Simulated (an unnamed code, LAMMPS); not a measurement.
# Settings and their price: amorphous SiO1.8 (101 atoms)

Density of this cell: 2.19 g/cm³. The cell holds 101 atoms: 36 Si and 65 O. Its edges and angles: a = 11.593 Å, b = 11.593 Å, c = 11.593 Å, α = 90.0°, β = 90.0°, γ = 90.0°. 101 atoms (36 Si, 65 O) placed at random at 2.19 g/cm³, melted at 5000 K for 10 ps at fixed volume with the Tersoff Si-O potential (Munetoh et al., Comput. Mater. Sci. 39, 334 (2007)). Quenched from 5000 K to 300 K at 20 K/ps and fixed volume, annealed at 1900 K for 50 ps, held 5 ps, then minimised at fixed cell.

Geometry: as built.

Reference run: Kohn-Sham DFT, PBE, PAW (set soft_2), plane waves (unnamed code), cutoff 420 eV, Γ point, gaussian smearing of 0.025 eV.

| Property | Result |
| --- | --- |
| r.m.s. force component | 1.612 eV/Å |
| pressure | 0.7835 GPa |
| gap (highest filled to lowest empty level) | 0.1659 eV |
| SCF cycles | 15 |
| time | 30 s on 4 threads of Arm Neoverse V1, shared host |

**Question.** The same geometry is run again with each of these changes. How far do the results move, and how long does each run take?
- support functions medium
- functional BLYP
- rPW86 exchange with PBE correlation+rVV10
- functional r2SCAN (500 eV)
- scf.occupations.method = "methfessel_paxton" and scf.occupations.width = 0.1

Differences are against the plane-wave reference (Kohn-Sham DFT, PBE, PAW (set soft_2), plane waves), whose r.m.s. force component is 1.61 eV/Å. Energies are set beside the reference only for runs with its functional, potentials and electron count. Times are for 4 threads of Arm Neoverse V1, shared host. The reference's time includes ELF and grids, which some other runs skip.

```tsv
run	Δ force, r.m.s. (meV/Å)	share of r.m.s. force (%)	Δ energy (meV/atom)	Δ pressure (GPa)	Δ gap (eV)	cycles	time	host memory (GiB)
reference	-	-	-	-	-	15	30 s	1.8
support functions medium	0.651	0.0404	-4.73	0.0013	-2.0e-4	16	3.7 min	4.1
functional BLYP	59.0	3.66	-	1.57	0.0083	14	27 s	1.8
rPW86 exchange with PBE correlation+rVV10	57.8	3.59	-	-0.0408	0.0092	15	45 s	2.3
functional r2SCAN (500 eV)	172	10.7	-	-4.49	-0.029	14	77 s	4.2
scf.occupations.method = "methfessel_paxton" and scf.occupations.width = 0.1	16.8	1.04	0.136	0.0082	-6.0e-4	17	28 s	1.9
```

Among the changes of functional, dispersion, potentials or spin set against this reference, functional r2SCAN (500 eV) moves the forces most, by 172 meV/Å r.m.s. (11 %). Among numerical settings the force difference runs from 0.65 meV/Å (support functions medium) to 17 meV/Å (scf.occupations.method = "methfessel_paxton" and scf.occupations.width = 0.1). At 101 atoms the run with support functions medium takes roughly 7.4 times the time of plane waves (whose run also made extra analyses, so the like-for-like ratio is larger), in 16 SCF cycles against 15. In energy the support functions at preset levels lie below plane waves at 420 eV. Their grid holds more waves than that cutoff, so part of the difference is likely the reference's own basis error. 

[Logs are printed without paths, hosts, clocks, repeated set-up lines and the standing remarks that a program may print on its own settings, such as how far it seeks lower states.]

[Hosts, paths, dates, database ids (printed as entryN), source tags and the programs' standing remarks are cut or masked in the printed files.]
